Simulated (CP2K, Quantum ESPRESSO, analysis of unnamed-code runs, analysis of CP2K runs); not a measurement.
# Levels of F_i (8-fold void) in LiF (Fm-3m), rung by rung (CP2K), part 2 of 2

Question: at which Fermi levels does F_i (8-fold void) in LiF (Fm-3m) change its charge, and how much of the answer depends on the basis and the functional? The model is a cell of 64 host atoms with 1 F put in.

CP2K 2026.2; CP2K Gaussian and plane waves DFT, PBEsol, SR-DZVP basis, GTH potentials; charged supercells in a uniform background, point-charge correction with alignment at far sites; the defect is named by its starting site, which the atom put in leaves on relaxing, at some charges or all; energies and band edges count from a defect-free reference that was run again at each level.

So far. Step 2 (Band edges): The gap at this level is 8.50 eV.

**3. Relaxing each charge state (continued)**

Level of this step: CP2K Gaussian and plane waves DFT, PBEsol, SR-DZVP basis, GTH potentials; relaxation of all atoms of a defect supercell at fixed charge in a uniform background (CP2K).

The steps of the relaxation:

| step | energy less that of the first step (eV) |
| --- | --- |
| 0 | 0.0000 |
| 1 | -0.9506 |
| 2 | -1.3566 |
| 3 | -1.5148 |
| 4 | -1.5581 |
| 5 | -1.6054 |
| 6 | -1.6177 |
| 7 | -1.6293 |
| 8 | -1.5992 |
| 9 | -1.6376 |
| 10 | -1.6289 |
| 11 | -1.6408 |
| 12 | -1.6350 |
| 13 | -1.6436 |
| 14 | -1.6444 |
| 15 | -1.6454 |
| 16 | -1.6466 |
| 17 | -1.6473 |
| 18 | -1.6477 |
| 19 | -1.6477 |

The atoms that moved most (Å, the mean shift of all atoms taken out):

| atom | dx | dy | dz | length |
| --- | --- | --- | --- | --- |
| F55 | 0.307 | -0.279 | -0.367 | 0.554 |
| F54 | -0.259 | 0.344 | -0.341 | 0.549 |
| F56 | 0.325 | 0.350 | 0.262 | 0.544 |
| F53 | -0.260 | -0.304 | 0.263 | 0.479 |
| Li36 | 0.103 | -0.037 | -0.101 | 0.149 |
| F8 | -0.129 | -0.065 | -0.017 | 0.146 |
| Li60 | 0.096 | 0.106 | 0.004 | 0.143 |
| F47 | 0.081 | 0.030 | 0.099 | 0.131 |

Neighbours of F65 at the end:

| atom | distance (Å) |
| --- | --- |
| Li50 | 1.779 |
| Li51 | 1.779 |
| Li52 | 1.796 |
| Li49 | 1.798 |
| F53 | 2.272 |
| F56 | 2.280 |
| F55 | 2.288 |
| F54 | 2.309 |

Energies on the run's own zero. States near gap, by row:

| spin | k | band | energy (eV) | filled by count |
| --- | --- | --- | --- | --- |
| both | 0 | 160 | -0.3808 | 1 |
| both | 0 | 161 | -0.3469 | 1 |
| both | 0 | 162 | 0.6985 | 1 |
| both | 0 | 163 | 0.7999 | 1 |
| both | 0 | 164 | 0.9115 | 1 |
| both | 0 | 165 | 7.971 | 0 |
| both | 0 | 166 | 10.14 | 0 |
| both | 0 | 167 | 10.15 | 0 |
| both | 0 | 168 | 10.16 | 0 |

The states that were run, at the zone centre alone, on 1 thread of Arm Neoverse V1, shared host:

| charge | moment (μB) | outcome | structures computed | largest displacement of a host atom from its site (Å) | lowest empty less highest filled level (eV) |
| --- | --- | --- | --- | --- | --- |
| −1 | 0 | converged | 20 | 0.55 | 7.06 |
| 0 | 1 | not converged | - | - | - |
| +1 | 2 | not converged | - | - | - |
| +1 | 0 | converged | 37 | 0.78 | 0.53 |

Against the host's sites the lattice moves most at charge +1 (0.78 Å); the smallest move among the states is 0.55 Å.

At charge +1 the atom put in ends 0.87 Å from where it was put, so the defect's name tells the start alone.

**4. Corrections and levels**

A charged cell interacts with its images and the background. The point-charge term, screened by the static dielectric constant, takes that out, and the potential far from the defect is aligned with the host's. Chemical potentials: F (F2 molecule) and Li (bcc), run alike.

By state, in eV; the first energy still holds the atoms taken out or put in:

| charge | moment (μB) | energy over the host, electrons at the valence top | point-charge term | potential shift at far sites | its spread | correction |
| --- | --- | --- | --- | --- | --- | --- |
| −1 | 0 | -652.006 | 0.266 | 0.044 | 0.061 | 0.222 |
| +1 | 0 | -654.497 | 0.266 | 0.080 | 0.078 | 0.346 |

Potentials at atomic sites for charge −1, some of the atoms; distances and the model charge refer to the site on which the defect was built:

| atom | distance from that site (Å) | potential less the host's (eV) | point-charge model (eV) |
| --- | --- | --- | --- |
| Li49 | 1.768 | 0.360 | 0.352 |
| F54 | 2.301 | 0.468 | 0.162 |
| F21 | 3.382 | -0.016 | -0.008 |
| Li34 | 3.413 | -0.005 | -0.011 |
| Li36 | 3.437 | -0.020 | -0.014 |
| Li59 | 3.467 | -0.017 | -0.016 |
| Li41 | 4.451 | -0.134 | -0.090 |
| Li26 | 4.494 | -0.108 | -0.092 |
| F47 | 4.529 | -0.025 | -0.093 |
| F29 | 4.571 | -0.025 | -0.095 |
| F16 | 5.312 | 0.008 | -0.130 |

Over the charge states the far sites scatter by a standard deviation of up to 0.08 eV about the model once its mean shift is taken off, which is the uncertainty of the alignment.

Limit set by the element alone; other compounds of these elements are not counted. Chemical potentials from the elements' reference states: F 0.00 eV, Li -5.92 eV. Formation energy by charge state (F-rich; gap 8.50 eV):

| charge | at valence top (eV) | at conduction bottom (eV) | correction included (eV) |
| --- | --- | --- | --- |
| +1 | 1.29 | 9.79 | 0.35 |
| −1 | 3.65 | -4.85 | 0.22 |

```tsv
Fermi level (eV)	lowest formation energy (eV)
0.00	1.29
0.77	2.06
1.54	2.11
2.32	1.34
3.09	0.56
3.86	-0.21
4.64	-0.99
5.41	-1.76
6.18	-2.53
6.96	-3.30
7.73	-4.08
8.50	-4.85
```

Limit set by the element alone; other compounds of these elements are not counted. Chemical potentials from the elements' reference states: Li 0.00 eV, F -5.92 eV. Formation energy by charge state (Li-rich; gap 8.50 eV):

| charge | at valence top (eV) | at conduction bottom (eV) | correction included (eV) |
| --- | --- | --- | --- |
| +1 | 7.21 | 15.71 | 0.35 |
| −1 | 9.58 | 1.08 | 0.22 |

| Fermi level (eV) | lowest formation energy (eV) |
| --- | --- |
| 0.00 | 7.21 |
| 0.77 | 7.98 |
| 1.54 | 8.03 |
| 2.32 | 7.26 |
| 3.09 | 6.49 |
| 3.86 | 5.72 |
| 4.64 | 4.94 |
| 5.41 | 4.16 |
| 6.18 | 3.39 |
| 6.96 | 2.62 |
| 7.73 | 1.85 |
| 8.50 | 1.08 |

So at this level: (+1/−1) at 1.18 eV (1.25 without the correction), in a gap of 8.50 eV. Charge 0 was not obtained, so a level that spans it is only the mean of those that it hides. At the zone centre alone a defect band is sampled at one point, which in cells of this size can move these levels by tenths of an eV or more.

**5. CP2K, HSE06, UZH-DZVP, ADMM, Γ**

PBEsol makes the gap too small and spreads bound carriers. HSE06 mixes in exact exchange, which the auxiliary density matrix method (ADMM) makes affordable here, with the basis and potentials made for hybrids (UZH-DZVP); a short PBE run supplies the starting orbitals and screens the integrals. The structures are kept, so only the electrons respond.

Input file defect.inp:

```
&GLOBAL
  PROJECT defect
  RUN_TYPE ENERGY
  PRINT_LEVEL LOW
&END GLOBAL
&FORCE_EVAL
  METHOD QS
  &DFT
    BASIS_SET_FILE_NAME BASIS_MOLOPT_UZH
    BASIS_SET_FILE_NAME BASIS_ADMM_UZH
    POTENTIAL_FILE_NAME POTENTIAL_UZH
    CHARGE -1
    &AUXILIARY_DENSITY_MATRIX_METHOD
      ADMM_TYPE ADMM2
      EXCH_CORRECTION_FUNC PBEX
    &END AUXILIARY_DENSITY_MATRIX_METHOD
    WFN_RESTART_FILE_NAME start-RESTART.wfn
    &MGRID
      CUTOFF 500
      REL_CUTOFF 45
      NGRIDS 5
    &END MGRID
    &QS
      METHOD GPW
      MIN_PAIR_LIST_RADIUS -1
      EPS_DEFAULT 1.0E-10
    &END QS
    &SCF
      SCF_GUESS RESTART
      EPS_SCF 1.0E-6
      MAX_SCF 16
      &OT ON
        MINIMIZER DIIS
        PRECONDITIONER FULL_SINGLE_INVERSE
        ENERGY_GAP 0.001
      &END OT
      &OUTER_SCF ON
        EPS_SCF 1.0E-6
        MAX_SCF 12
      &END OUTER_SCF
    &END SCF
    &XC
      &XC_FUNCTIONAL
        &HYB_GGA_XC_HSE06
        &END HYB_GGA_XC_HSE06
      &END XC_FUNCTIONAL
      &HF
        FRACTION 0.25
        &SCREENING
          EPS_SCHWARZ 1.0E-6
          SCREEN_ON_INITIAL_P T
        &END SCREENING
        &MEMORY
          MAX_MEMORY 1265
        &END MEMORY
        &INTERACTION_POTENTIAL
          POTENTIAL_TYPE SHORTRANGE
          OMEGA 0.11
        &END INTERACTION_POTENTIAL
      &END HF
    &END XC
    &PRINT
      &MULLIKEN ON
        &EACH
          QS_SCF 0
          GEO_OPT 0
          CELL_OPT 0
          MD 0
        &END EACH
        ADD_LAST NUMERIC
      &END MULLIKEN
      &MO_CUBES ON
        NHOMO 8
        NLUMO 5
        WRITE_CUBE F
        &EACH
          QS_SCF 0
          GEO_OPT 0
          CELL_OPT 0
          MD 0
        &END EACH
        ADD_LAST NUMERIC
      &END MO_CUBES
      &E_DENSITY_CUBE ON
        STRIDE 2 2 2
        &EACH
          QS_SCF 0
          GEO_OPT 0
          CELL_OPT 0
          MD 0
        &END EACH
        ADD_LAST NUMERIC
      &END E_DENSITY_CUBE
      &V_HARTREE_CUBE ON
        STRIDE 2 2 2
        &EACH
          QS_SCF 0
          GEO_OPT 0
          CELL_OPT 0
          MD 0
        &END EACH
        ADD_LAST NUMERIC
      &END V_HARTREE_CUBE
    &END PRINT
  &END DFT
  &SUBSYS
    &CELL
      A 8.1668544000 0.0000000000 0.0000000000
      B 0.0000000000 8.1668544000 0.0000000000
      C 0.0000000000 0.0000000000 8.1668544000
      PERIODIC XYZ
    &END CELL
    &COORD
      Li  0.0060640000 0.0066990000 0.0102420000
      Li  0.0142950000 2.0269040000 2.0305740000
[... 46 atom lines left out ...]
      Li  4.0815950000 4.1000270000 -0.0003060000
      Li  4.0624540000 6.1463060000 2.0898040000
      Li  6.1510640000 4.0523560000 2.0558190000
      Li  6.1180030000 6.1298690000 0.0112280000
[... 2 atom lines left out ...]
      F   6.4001980000 3.8080540000 -0.2767030000
[... 9 atom lines left out ...]
      F   5.1004790000 5.1095550000 1.0839510000
    &END COORD
    &KIND Li
      BASIS_SET DZVP-MOLOPT-PBE0-GTH-q3
      POTENTIAL GTH-PBE0-q3
      BASIS_SET AUX_FIT admm-dz-q3
    &END KIND
    &KIND F
      BASIS_SET DZVP-MOLOPT-PBE0-GTH-q7
      POTENTIAL GTH-PBE0-q7
      BASIS_SET AUX_FIT admm-dz-q7
    &END KIND
    &PRINT
      &ATOMIC_COORDINATES ON
      &END ATOMIC_COORDINATES
      &CELL ON
      &END CELL
    &END PRINT
  &END SUBSYS
  &PRINT
    &FORCES ON
    &END FORCES
  &END PRINT
&END FORCE_EVAL
```

Input file start.inp:

```
&GLOBAL
  PROJECT start
  RUN_TYPE ENERGY
  PRINT_LEVEL LOW
&END GLOBAL
&FORCE_EVAL
  METHOD QS
  &DFT
    BASIS_SET_FILE_NAME BASIS_MOLOPT_UZH
    BASIS_SET_FILE_NAME BASIS_ADMM_UZH
    POTENTIAL_FILE_NAME POTENTIAL_UZH
    CHARGE -1
    &MGRID
      CUTOFF 500
      REL_CUTOFF 45
      NGRIDS 5
    &END MGRID
    &QS
      METHOD GPW
      EPS_DEFAULT 1.0E-10
    &END QS
    &SCF
      SCF_GUESS ATOMIC
      EPS_SCF 1.0E-4
      MAX_SCF 16
      &OT ON
        MINIMIZER DIIS
        PRECONDITIONER FULL_ALL
        ENERGY_GAP 0.001
      &END OT
      &OUTER_SCF ON
        EPS_SCF 1.0E-4
        MAX_SCF 12
      &END OUTER_SCF
    &END SCF
    &XC
      &XC_FUNCTIONAL PBE
      &END XC_FUNCTIONAL
    &END XC
    &PRINT
      &MULLIKEN ON
        &EACH
          QS_SCF 0
          GEO_OPT 0
          CELL_OPT 0
          MD 0
        &END EACH
        ADD_LAST NUMERIC
      &END MULLIKEN
      &MO_CUBES ON
        NHOMO 8
        NLUMO 5
        WRITE_CUBE F
        &EACH
          QS_SCF 0
          GEO_OPT 0
          CELL_OPT 0
          MD 0
        &END EACH
        ADD_LAST NUMERIC
      &END MO_CUBES
    &END PRINT
  &END DFT
  &SUBSYS
    &CELL
      A 8.1668544000 0.0000000000 0.0000000000
      B 0.0000000000 8.1668544000 0.0000000000
      C 0.0000000000 0.0000000000 8.1668544000
      PERIODIC XYZ
    &END CELL
    &COORD
      Li  0.0060640000 0.0066990000 0.0102420000
      Li  0.0142950000 2.0269040000 2.0305740000
[... 46 atom lines left out ...]
      Li  4.0815950000 4.1000270000 -0.0003060000
      Li  4.0624540000 6.1463060000 2.0898040000
      Li  6.1510640000 4.0523560000 2.0558190000
      Li  6.1180030000 6.1298690000 0.0112280000
[... 2 atom lines left out ...]
      F   6.4001980000 3.8080540000 -0.2767030000
[... 9 atom lines left out ...]
      F   5.1004790000 5.1095550000 1.0839510000
    &END COORD
    &KIND Li
      BASIS_SET DZVP-MOLOPT-PBE0-GTH-q3
      POTENTIAL GTH-PBE0-q3
    &END KIND
    &KIND F
      BASIS_SET DZVP-MOLOPT-PBE0-GTH-q7
      POTENTIAL GTH-PBE0-q7
    &END KIND
    &PRINT
      &ATOMIC_COORDINATES ON
      &END ATOMIC_COORDINATES
      &CELL ON
      &END CELL
    &END PRINT
  &END SUBSYS
  &PRINT
    &FORCES ON
    &END FORCES
  &END PRINT
&END FORCE_EVAL
```

Started as:

```bash
$ OMP_NUM_THREADS=1 cp2k.psmp -i start.inp -o start.out
$ OMP_NUM_THREADS=1 cp2k.psmp -i defect.inp -o defect.out
```

Numbers of over 12 decimals in the logs are rounded to 6 here.

Log:

```text
CP2K| version string:                                       CP2K version 2026.2
 CP2K| Input file name                                                defect.inp

[...]
GLOBAL| Basis set file name                                    BASIS_MOLOPT_UZH
 GLOBAL| Potential file name                                       POTENTIAL_UZH
[...]
GLOBAL| Project name                                                     defect
 GLOBAL| Run type                                                         ENERGY
[...]
GLOBAL| Total number of message passing processes                             1
 GLOBAL| Number of threads for this process                                    1
[...]
CELL| Volume [angstrom^3]:                                           544.708859
 CELL| Vector a [angstrom]:       8.167     0.000     0.000   |a| =     8.166854
 CELL| Vector b [angstrom]:       0.000     8.167     0.000   |b| =     8.166854
 CELL| Vector c [angstrom]:       0.000     0.000     8.167   |c| =     8.166854
 CELL| Angle (b,c), alpha [degree]:                                    90.000000
 CELL| Angle (a,c), beta  [degree]:                                    90.000000
 CELL| Angle (a,b), gamma [degree]:                                    90.000000
 CELL| Numerically orthorhombic:                                             YES
 CELL| Periodicity                                                           XYZ

[...]
TOTAL NUMBERS AND MAXIMUM NUMBERS

  Total number of            - Atomic kinds:                                   2
                             - Atoms:                                         65
                             - Shell sets:                                    65
[...]
Hartree-Fock Exchange energy:                               -43.046152

  Total energy:                                             -1042.481214

  outer SCF iter =    1 RMS gradient =   0.43E-06 energy =      -1042.4812137168
  outer SCF loop converged in   1 iterations or   10 steps

 The electron density is written in Cube    file format to the file:

 defect-ELECTRON_DENSITY-1_0.cube

 !-----------------------------------------------------------------------------!
                     Mulliken Population Analysis

 #  Atom  Element  Kind  Atomic population                           Net charge
       1     Li       1          2.270802                              0.729198
       2     Li       1          2.284715                              0.715285
       3     Li       1          2.292725                              0.707275
[...]
64     F        2          7.769755                             -0.769755
      65     F        2          7.749728                             -0.749728
 # Total charge                            328.000000                 -1.000000

 !-----------------------------------------------------------------------------!

  Eigenvalues of the occupied subspace spin            1
 ---------------------------------------------
      -1.67269427     -1.67213712     -1.67207109     -1.67193210
      -1.66827382     -1.66793357     -1.66779150     -1.66768278
      -1.66741663     -1.66735006     -1.66725703     -1.66707042
[...]
-0.06681678     -0.02728541     -0.02346600     -0.01925418
 Fermi Energy [eV] :   -0.523933

  Using OT eigensolver for additional unoccupied orbitals spin            1
  Lowest Eigenvalues of the unoccupied subspace spin            1
 -----------------------------------------------------
 OT| Eigensolver reached convergence in 123 iterations
       0.31899859      0.40087669      0.40125883      0.40255006
       0.40329913

 HOMO - LUMO gap [eV] :    9.204326

 ENERGY| Total FORCE_EVAL ( QS ) energy [hartree]          -1042.481214
```

By state, in eV; the first energy still holds the atoms taken out or put in:

| charge | moment (μB) | energy over the host, electrons at the valence top | point-charge term | potential shift at far sites | its spread | correction |
| --- | --- | --- | --- | --- | --- | --- |
| −1 | 0 | -651.426 | 0.266 | 0.044 | 0.060 | 0.222 |
| +1 | 0 | -655.377 | 0.266 | 0.134 | 0.090 | 0.400 |

Against the first level the gap goes from 8.50 to 10.68 eV, and the level that moves most, (+1/−1), from 1.18 to 1.89 eV; counted from the conduction bottom it moves by 1.47 eV, so it follows the valence band more closely, by this count alone (no common zero is set between the two levels of method).

**6. Side by side**

Gap and levels in eV, each above its own valence top:

| level of method | gap | (+1/−1) | runs |
| --- | --- | --- | --- |
| CP2K, PBEsol, SR-DZVP, Γ | 8.50 | 1.18 | relaxations |
| CP2K, HSE06, UZH-DZVP, ADMM, Γ | 10.68 | 1.89 | single points |

Formation energies in eV with the Fermi level at the valence top and the elements as references, each run at its own level:

| level of method | +1 | −1 |
| --- | --- | --- |
| CP2K, PBEsol, SR-DZVP, Γ | 1.29 | 3.65 |
| CP2K, HSE06, UZH-DZVP, ADMM, Γ | 1.11 | 4.89 |

**7. Outcome**

| Quantity | Value |
| --- | --- |
| gap of the host (CP2K, PBEsol) | 8.50 eV |
| gap with HSE06 | 10.68 eV |
| level (plus 1/minus 1), CP2K, PBEsol, SR-DZVP, Γ | 1.18 eV above the valence top |
| level (plus 1/minus 1), CP2K, HSE06, UZH-DZVP, ADMM, Γ | 1.89 eV above the valence top |

In words: At the level trusted most (CP2K, HSE06, UZH-DZVP, ADMM, Γ) the charge changes at 1.89 eV (+1/−1) above the valence top, in a gap of 10.68 eV. Charge 0 was not obtained at that level, so a level that spans it is only the mean of the two that it hides, and no sign that this charge is unstable. HSE06, with its own basis and potentials, opens the gap by 2.18 eV, and the levels move by 0.70 eV against the valence top; a relaxation under the hybrid, not done here, would move them further. CP2K warns that the screened exchange reaches further than half the cell and that total energies may suffer; neither this nor the small auxiliary basis was tested against a larger cell or plane waves, so the hybrid's gap and levels are rough. Not obtained: charge 0 with moment 1 μB (not converged) and charge +1 with moment 2 μB (not converged). The formation energy turns negative for some Fermi levels (F-rich), which would push the Fermi level away from there. Only the charges −1 and +1 were placed; others may be stable too. With its standard share of exact exchange, a screened hybrid still makes the gap of so wide-gap an insulator too small, which bears on the distance of the levels from both edges. Limits: sampling at the zone centre alone can move energies of charged and open-shell states by tenths of an eV or more in cells of this size; the images are only 8.2 Å apart; where a gas molecule sets a chemical potential or the host's formation energy, its binding is uncorrected.

[Logs are printed without paths, hosts, clocks, repeated set-up lines and the standing remarks that a program may print on its own settings, such as how far it seeks lower states.]

[Hosts, paths, dates, database ids (printed as entryN), source tags and the programs' standing remarks are cut or masked in the printed files.]

[For some hosts the program warned that the k-mesh of the response run may be too coarse for force constants and the static dielectric constant; such warnings are not shown here.]

[Charge tables in the logs are Mulliken or Hirshfeld populations, whose sizes and signs can differ; where basis functions stand at a vacancy, SIESTA counts their charge against the missing atom's valence.]

[In relaxation paths of CP2K, step 0 can be the structure after the first move, since the trajectory file begins there, and the last row can be the final structure solved once more.]

[This study's Quantum ESPRESSO runs used version 7.5.]
